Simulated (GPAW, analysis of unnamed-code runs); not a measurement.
# Migration in Be2C (Fm-3m): V_Be hop (3.1 Å), charge −2 (GPAW), part 2 of 3

Aim: the barrier of one jump in Be2C (Fm-3m) at charge −2: V_Be hop (3.1 Å). The model is a cell of 48 host atoms with 1 Be taken out; Be is the atom that moves.

GPAW 26.7.0; GPAW plane-wave PAW DFT, PBE; nudged elastic band between two relaxed defect structures at fixed charge in a uniform background.

So far: Set-up; Relaxation of the start point, charge −2.

## Step 3: Relaxation of the end point, charge −2

Level of this step: GPAW plane-wave PAW DFT, PBE; relaxation of all atoms of a defect supercell at fixed charge in a uniform background (GPAW).

The end point is relaxed in the same cell and settings, so that the two energies compare. Atoms more than 3.2 Å from the middle of the hop start where the first relaxation left them, the nearer ones on or close to their ideal places, with small random displacements.

Input file run.py:

```python
import numpy as np
from ase.io import read, write
from ase.parallel import parprint, world
from gpaw import GPAW, PW
from ase.optimize import BFGS

atoms = read('POSCAR')
calc = GPAW(mode=PW(520),
            xc='PBE',
            kpts={'size': (1, 1, 1), 'gamma': True},
            charge=-2,
            occupations={'name': 'fermi-dirac', 'width': 0.001},
            nbands=72,
            convergence={'density': 1e-05, 'forces': 0.001},
            maxiter=150,
            symmetry='off',
            txt='gpaw.txt')
atoms.calc = calc
opt = BFGS(atoms, trajectory='relax.traj', logfile='-')
done = opt.run(fmax=0.02, steps=80)
parprint('Converged:', done)
energy = atoms.get_potential_energy()
forces = atoms.get_forces()
parprint(f'Energy: {energy:.6f} eV, largest force {np.linalg.norm(forces, axis=1).max():.4f} eV/A')
calc.write('gs.gpw')
write('final.xyz', atoms)
for s in range(calc.get_number_of_spins()):
    parprint('Levels (eV), spin', s, calc.get_eigenvalues(kpt=0, spin=s)[-16:].round(3))
```

Input file POSCAR:

```
Be C 
 1.0000000000000000
    -4.3478587242485922    4.3478587242485887    4.3478587242485762
     4.3478587242485851   -4.3478587242486029    4.3478587242485762
     4.3478587242485940    4.3478587242486135   -4.3478587242485762
 Be  C  
  31  16
Direct
 -0.0008765769177098 -0.0015552733163144  0.2495662430655626
  0.2503306504071075  0.5011126484232730  0.4995362649195503
[... 4 atom lines left out ...]
  0.2486031092246857  0.7488027651496583  0.2486440766510073
[... 5 atom lines left out ...]
  0.7508064222517099  0.2493066453101024  0.2505484843376512
[... 3 atom lines left out ...]
 -0.0011918111141351  0.2498604368265661  0.4987616929623991
 -0.0004230269741846  0.4997384515830689  0.2510531279402594
[... 2 atom lines left out ...]
  0.2506838501690526  0.2508513662164221  0.2516166575706776
  0.2488982631667300  0.4993540810297266  0.0003901043489751
[... 9 atom lines left out ...]
  0.0014963006108202  0.0012493209025621  0.0006974170334360
[... 1 atom line left out ...]
  0.0015198979640173  0.5007524822952030  0.5002850223413622
[... 2 atom lines left out ...]
  0.2507637108895366  0.2497222802753286  0.4991681313936768
  0.2503110559978989  0.4989994321846180  0.2490554936910022
[... 6 atom lines left out ...]
  0.7507876517047113  0.2514077779692023  0.0000716247881154
[... 1 atom line left out ...]
  0.7498460475413726  0.7508637336469909  0.5038188132967597
```

Launch:

```bash
> OMP_NUM_THREADS=1 mpirun -n 8 gpaw python run.py > stdout
```

The log of the run:

```text
[shortened: banners, details of potentials and solvers, and blank lines are left out]
Input parameters:
  mode=PW(ecut=520.0),
  charge=-2,
  convergence={'density': 1e-05, 'forces': 0.001},
  kpts=MonkhorstPack(size=(1, 1, 1), gamma=True),
  maxiter=150,
  nbands=72,
  occupations=Occupations(name='fermi-dirac', width=0.001),
  symmetry=Symmetry(point_group=False, time_reversal=False),
  xc=XC(name='PBE')
Atoms  # Å, Bohr magnetons
|    | symbol |         x |         y |         z |    initial magnetic moments |
|  0 |     Be |  1.082128 |  1.088030 | -1.095652 | ( 0.0000,  0.0000,  0.0000) |
|  1 |     Be |  3.262278 |  1.081548 |  1.095256 | ( 0.0000,  0.0000,  0.0000) |
|  2 |     Be |  5.424148 |  1.062411 | -1.077671 | ( 0.0000,  0.0000,  0.0000) |
|  3 |     Be |  5.445341 | -1.069046 |  1.052756 | ( 0.0000,  0.0000,  0.0000) |
|  4 |     Be | -1.086354 |  1.099259 |  1.091608 | ( 0.0000,  0.0000,  0.0000) |
|  5 |     Be |  3.238067 |  3.260465 | -1.085875 | ( 0.0000,  0.0000,  0.0000) |
|  6 |     Be |  3.255867 | -1.093728 |  3.255511 | ( 0.0000,  0.0000,  0.0000) |
|  7 |     Be |  1.095656 |  5.481345 | -1.100810 | ( 0.0000,  0.0000,  0.0000) |
[...]
Unit cell  # Å
| periodic |         x |         y |         z |  lengths |     angles |
|      yes | -4.347859 |  4.347859 |  4.347859 | 7.530712 | 109.471221 |
|      yes |  4.347859 | -4.347859 |  4.347859 | 7.530712 | 109.471221 |
|      yes |  4.347859 |  4.347859 | -4.347859 | 7.530712 | 109.471221 |
Number of symmetries: 1
|   | kind |            matrix            |
| 0 |  E   |  1, 0, 0,  0, 1, 0,  0, 0, 1 |
BZ-sampling:
  Number of BZ points: 1
  Number of IBZ points: 1
  Monkhorst-Pack size: [1, 1, 1]
  Monkhorst-Pack shift: [0, 0, 0]
K-points  # in reciprocal-cell coordinates
|   |                                coordinates |     weight |
| 0 | (  0.00000000,   0.00000000,   0.00000000) | 1.00000000 |
Plane wave coefficients: 4391
Cutoff: 520.0 eV
Spin-components: 1 (collinear spins)
Bands:           72
Projectors:      173
Spin-degeneracy: 2
Datatype:        float64
Density:
  Valence electrons: 126.0
  Components: 1
  Grid points: [40 40 40]
  Charge: -2.0  # |e|
Potential:
  Grid points: [40 40 40]
species:
  Be:
    valence: 2
    | kind |    occ | energy [eV] | rcut [Å] |
    |   2s |  2.000 |      -5.610 |    0.794 |
    |   2p |  0.000 |      -2.018 |    0.794 |
    |    s |        |      21.602 |    0.794 |
    Using partial waves for Be as LCAO basis
  C:
    valence: 4
    | kind |    occ | energy [eV] | rcut [Å] |
    |   2s |  2.000 |     -13.751 |    0.635 |
    |   2p |  2.000 |      -5.284 |    0.635 |
    |    s |        |      13.461 |    0.635 |
    |    p |        |      21.927 |    0.635 |
    |    d |        |       0.000 |    0.635 |
    Using partial waves for C as LCAO basis
Reference energy: -28785.784030  # eV
eigensolver:
  Converge bands: occupied
  niter=2
density mixing:
  MSR1-Mixer
  Pratt-step length: 0.05
  Old densities: 10
  SVD Regularization: 0.005
  Good broyden scale: 1.0
  Trust region scale: 1.0
  Backstep threshold: 4.0
  History deletion threshold: 6.0
  Fourier metric: weight=20.0, sigma=0.015
occupation numbers:
  Fermi-Dirac:
    width: 0.0010  # eV
poisson solver:
  ecut: 4160.0  # eV
  uniform background charge: -2.0  # electrons
xc functional:
convergence criteria:
maximum number of iterations: 150
SCF iterations
|iter     | |      energy | eigst |  dens |force |
|iter:   1| | -262.054044 | +0.04 |       |      |
|iter:   2| | -258.842547 | -1.78 | -0.69 |      |
|iter:   3| | -248.121957 | -0.58 | -0.73 |      |
|iter:   4| | -248.180389 | -1.84 | -1.35 |      |
|iter:   5| | -248.203982 | -2.29 | -1.76 |      |
|iter:   6| | -248.181837c| -2.92 | -2.07 |      |
|iter:   7| | -248.182293c| -4.26 | -2.95 |      |
|iter:   8| | -248.182311c| -5.47 | -3.33 |      |
|iter:   9| | -248.182314c| -6.17 | -3.65 |      |
|iter:  10| | -248.182313c| -7.12 | -4.30 |      |
|iter:  11| | -248.182313c| -7.92c| -4.63 |      |
|iter:  12| | -248.182313c| -8.10c| -5.16c|      |
|iter:  13| | -248.182313c| -8.61c| -5.62c|-3.84c|
Converged in 13 steps
Energy contributions relative to reference atoms: (reference = -28785.784030)
Energy contributions:
  Kinetic:         273.375575
  Coulomb:        -164.529483
  Zero:             -1.536471
  External:          0.000000
  Xc:             -355.491934
  Entropy:          -0.000000
  Spinorbit:         0.000000
  Free energy:    -248.182313
  Extrapolated:   -248.182313
dipole moment: (-6.634808, -29.563599, -1.361123)  # |e|*Ang
Fermi level: 9.119
Eigenvalues  # (at kpt = [0.000, 0.000, 0.000])
| band index |      eig [eV] | occ [0-2] |
|          0 |        -6.621 |     2.000 |
[...]
Gap: 0.774 eV
Transition (v -> c):
  (s=0, k=0, n=63, [0.00, 0.00, 0.00]) -> (s=0, k=0, n=64, [0.00, 0.00, 0.00])
No difference between direct/indirect transitions
Forces  # eV/Ang
|        x |        y |        z |
| -0.34286 | -0.46571 |  0.53028 |  # Be   0
| -1.16483 | -1.09381 |  0.30043 |  # Be   1
| -0.04969 |  0.69612 | -0.53647 |  # Be   2
|  0.08545 | -0.11118 |  0.28011 |  # Be   3
|  0.09986 | -0.56564 | -0.42998 |  # Be   4
|  0.71160 | -0.21163 | -0.40012 |  # Be   5
| -0.43381 |  0.48818 | -0.37662 |  # Be   6
|  0.58718 | -0.14048 |  0.77836 |  # Be   7
[...]
Atoms  # Å, Bohr magnetons
|    | symbol |         x |         y |         z |    initial magnetic moments |
|  0 |     Be |  1.077230 |  1.081377 | -1.088077 | ( 0.0000,  0.0000,  0.0000) |
|  1 |     Be |  3.245637 |  1.065923 |  1.099548 | ( 0.0000,  0.0000,  0.0000) |
|  2 |     Be |  5.423438 |  1.072355 | -1.085335 | ( 0.0000,  0.0000,  0.0000) |
|  3 |     Be |  5.446561 | -1.070634 |  1.056758 | ( 0.0000,  0.0000,  0.0000) |
|  4 |     Be | -1.084928 |  1.091179 |  1.085466 | ( 0.0000,  0.0000,  0.0000) |
|  5 |     Be |  3.248233 |  3.257442 | -1.091591 | ( 0.0000,  0.0000,  0.0000) |
|  6 |     Be |  3.249669 | -1.086754 |  3.250130 | ( 0.0000,  0.0000,  0.0000) |
|  7 |     Be |  1.104044 |  5.479338 | -1.089691 | ( 0.0000,  0.0000,  0.0000) |
[...]
Unit cell  # Å
| periodic |         x |         y |         z |  lengths |     angles |
|      yes | -4.347859 |  4.347859 |  4.347859 | 7.530712 | 109.471221 |
|      yes |  4.347859 | -4.347859 |  4.347859 | 7.530712 | 109.471221 |
|      yes |  4.347859 |  4.347859 | -4.347859 | 7.530712 | 109.471221 |
[...]
Gap: 1.095 eV
[...]
Forces  # eV/Ang
|        x |        y |        z |
[...]
SCF iterations
|iter     | |      energy | eigst |  dens |force |
[...]
Converged in 11 steps
[...]
Energy contributions relative to reference atoms: (reference = -28785.784030)
Energy contributions:
  Kinetic:         274.383720
  Coulomb:        -166.641290
  Zero:             -1.526999
  External:          0.000000
  Xc:             -356.272271
  Entropy:          -0.000000
[...]
Free energy:    -250.056840
  Extrapolated:   -250.056840
[...]
Fermi level: 9.119
[...]
| band index |      eig [eV] | occ [0-2] |
[...]
Gap: 1.093 eV
[...]
Forces  # eV/Ang
|        x |        y |        z |
[...]
SCF iterations
|iter     | |      energy | eigst |  dens |force |
[...]
Converged in 9 steps
[...]
Energy contributions relative to reference atoms: (reference = -28785.784030)
Energy contributions:
  Kinetic:         274.237466
  Coulomb:        -166.529580
  Zero:             -1.526468
  External:          0.000000
  Xc:             -356.246902
  Entropy:          -0.000000
[...]
Free energy:    -250.065485
  Extrapolated:   -250.065485
[...]
Fermi level: 9.119
[...]
| band index |      eig [eV] | occ [0-2] |
[...]
Gap: 1.091 eV
[...]
Forces  # eV/Ang
|        x |        y |        z |
[...]
SCF iterations
|iter     | |      energy | eigst |  dens |force |
[...]
Converged in 10 steps
[...]
Energy contributions relative to reference atoms: (reference = -28785.784030)
Energy contributions:
  Kinetic:         273.964878
  Coulomb:        -166.311900
  Zero:             -1.525026
  External:          0.000000
  Xc:             -356.210801
  Entropy:          -0.000000
[...]
Free energy:    -250.082850
  Extrapolated:   -250.082850
[...]
Fermi level: 9.119
[...]
| band index |      eig [eV] | occ [0-2] |
[...]
Gap: 1.090 eV
[...]
Forces  # eV/Ang
|        x |        y |        z |
[...]
SCF iterations
|iter     | |      energy | eigst |  dens |force |
[...]
Converged in 8 steps
[...]
Energy contributions relative to reference atoms: (reference = -28785.784030)
Energy contributions:
  Kinetic:         274.003773
  Coulomb:        -166.341226
  Zero:             -1.525029
  External:          0.000000
  Xc:             -356.221446
  Entropy:          -0.000000
[...]
Free energy:    -250.083928
  Extrapolated:   -250.083928
[...]
Fermi level: 9.119
[...]
| band index |      eig [eV] | occ [0-2] |
[...]
Gap: 1.092 eV
[...]
Forces  # eV/Ang
|        x |        y |        z |
[...]
SCF iterations
|iter     | |      energy | eigst |  dens |force |
[...]
Converged in 9 steps
[...]
Energy contributions relative to reference atoms: (reference = -28785.784030)
Energy contributions:
  Kinetic:         274.088977
  Coulomb:        -166.408010
  Zero:             -1.525074
  External:          0.000000
  Xc:             -356.241375
  Entropy:          -0.000000
[...]
Free energy:    -250.085482
  Extrapolated:   -250.085482
[...]
Fermi level: 9.119
[...]
| band index |      eig [eV] | occ [0-2] |
[...]
Gap: 1.095 eV
[...]
Forces  # eV/Ang
|        x |        y |        z |
[...]
SCF iterations
|iter     | |      energy | eigst |  dens |force |
[...]
Converged in 8 steps
[...]
Energy contributions relative to reference atoms: (reference = -28785.784030)
Energy contributions:
  Kinetic:         274.121176
  Coulomb:        -166.434820
  Zero:             -1.525076
  External:          0.000000
  Xc:             -356.247504
  Entropy:          -0.000000
[...]
Free energy:    -250.086224
  Extrapolated:   -250.086224
[...]
Fermi level: 9.119
[...]
| band index |      eig [eV] | occ [0-2] |
[...]
Gap: 1.096 eV
[...]
Forces  # eV/Ang
|        x |        y |        z |
[...]
SCF iterations
|iter     | |      energy | eigst |  dens |force |
[...]
Converged in 8 steps
[...]
Energy contributions relative to reference atoms: (reference = -28785.784030)
Energy contributions:
  Kinetic:         274.119490
  Coulomb:        -166.435047
  Zero:             -1.525061
  External:          0.000000
  Xc:             -356.246070
  Entropy:          -0.000000
[...]
Free energy:    -250.086688
  Extrapolated:   -250.086688
[...]
Fermi level: 9.119
[...]
| band index |      eig [eV] | occ [0-2] |
[...]
Gap: 1.098 eV
[...]
Forces  # eV/Ang
|        x |        y |        z |
[...]
SCF iterations
|iter     | |      energy | eigst |  dens |force |
[...]
Converged in 8 steps
[...]
Energy contributions relative to reference atoms: (reference = -28785.784030)
Energy contributions:
  Kinetic:         274.103219
  Coulomb:        -166.422094
  Zero:             -1.525063
  External:          0.000000
  Xc:             -356.242948
  Entropy:          -0.000000
[...]
Free energy:    -250.086887
  Extrapolated:   -250.086887
[...]
Fermi level: 9.119
[...]
| band index |      eig [eV] | occ [0-2] |
[...]
Gap: 1.098 eV
[...]
Forces  # eV/Ang
|        x |        y |        z |
[...]
SCF iterations
|iter     | |      energy | eigst |  dens |force |
|iter:   1| | -250.087095c| -5.14 |       |      |
|iter:   2| | -250.087082c| -6.89 | -3.59 |      |
|iter:   3| | -250.087042c| -6.20 | -3.64 |      |
|iter:   4| | -250.087037c| -7.08 | -4.00 |      |
|iter:   5| | -250.087036c| -7.47c| -4.46 |      |
|iter:   6| | -250.087036c| -7.92c| -4.85 |      |
|iter:   7| | -250.087036c| -8.53c| -5.33c|-1.76 |
|iter:   8| | -250.087036c| -9.10c| -5.77c|-3.55c|
Converged in 8 steps
Energy contributions relative to reference atoms: (reference = -28785.784030)
Energy contributions:
  Kinetic:         274.086760
  Coulomb:        -166.407609
  Zero:             -1.525092
  External:          0.000000
  Xc:             -356.241095
  Entropy:          -0.000000
  Spinorbit:         0.000000
  Free energy:    -250.087036
  Extrapolated:   -250.087036
dipole moment: (-38.813634, -101.947935, -39.155899)  # |e|*Ang
Fermi level: 9.119
Eigenvalues  # (at kpt = [0.000, 0.000, 0.000])
| band index |      eig [eV] | occ [0-2] |
|          0 |        -6.501 |     2.000 |
[...]
Gap: 1.098 eV
Transition (v -> c):
  (s=0, k=0, n=63, [0.00, 0.00, 0.00]) -> (s=0, k=0, n=64, [0.00, 0.00, 0.00])
No difference between direct/indirect transitions
Forces  # eV/Ang
|        x |        y |        z |
| -0.00073 | -0.00439 |  0.00263 |  # Be   0
| -0.00078 |  0.00058 |  0.00750 |  # Be   1
| -0.00185 |  0.00687 | -0.00878 |  # Be   2
|  0.00017 |  0.00140 |  0.00161 |  # Be   3
|  0.00857 | -0.01182 | -0.00211 |  # Be   4
|  0.00715 | -0.00071 | -0.00647 |  # Be   5
| -0.00342 |  0.00244 | -0.00395 |  # Be   6
|  0.00807 |  0.00010 |  0.00547 |  # Be   7
```

Relaxation path:

| step | energy less that of the first step (eV) |
| --- | --- |
| 0 | 0.0000 |
| 1 | -0.8506 |
| 2 | -1.6471 |
| 3 | -1.7251 |
| 4 | -1.8745 |
| 5 | -1.8832 |
| 6 | -1.9005 |
| 7 | -1.9016 |
| 8 | -1.9032 |
| 9 | -1.9039 |
| 10 | -1.9044 |
| 11 | -1.9046 |
| 12 | -1.9047 |

The atoms that moved most (Å):

| atom | dx | dy | dz | length |
| --- | --- | --- | --- | --- |
| Be21 | -0.005 | -0.159 | 0.001 | 0.159 |
| Be18 | -0.158 | -0.001 | 0.008 | 0.158 |
| Be28 | 0.009 | 0.012 | 0.157 | 0.157 |
| Be26 | -0.009 | 0.154 | -0.009 | 0.155 |
| Be16 | 0.151 | 0.002 | 0.004 | 0.151 |
| Be22 | -0.001 | 0.003 | -0.145 | 0.145 |
| Be29 | 0.002 | 0.144 | 0.002 | 0.144 |
| Be23 | 0.143 | -0.003 | -0.009 | 0.143 |

Neighbours of Be2 at the end:

| atom | distance (Å) |
| --- | --- |
| C38 | 1.815 |
| C43 | 1.890 |
| C34 | 1.894 |
| C37 | 1.894 |
| Be27 | 2.153 |
| Be18 | 2.169 |
| Be21 | 2.169 |
| Be23 | 2.184 |
| Be26 | 2.184 |
| Be17 | 2.195 |

Numbers from this step:

```
highest filled level                                                                              : 8.530 eV
lowest empty level                                                                                : 9.628 eV
r.m.s. move of the farther half of the atoms                                                      : 0.03942 Å
largest move from the ideal geometry of this structure, a common shift of the far atoms taken out : 0.1657 Å
```

The relaxation gained 1.905 eV and ended with a largest force component of 0.013 eV/Å. The end lies within 1 meV of the start.

[end of part 2 of 3]

[Logs are printed without paths, hosts, clocks, repeated set-up lines and the standing remarks that a program may print on its own settings, such as how far it seeks lower states.]

[Hosts, paths, dates, database ids (printed as entryN), source tags and the programs' standing remarks are cut or masked in the printed files.]
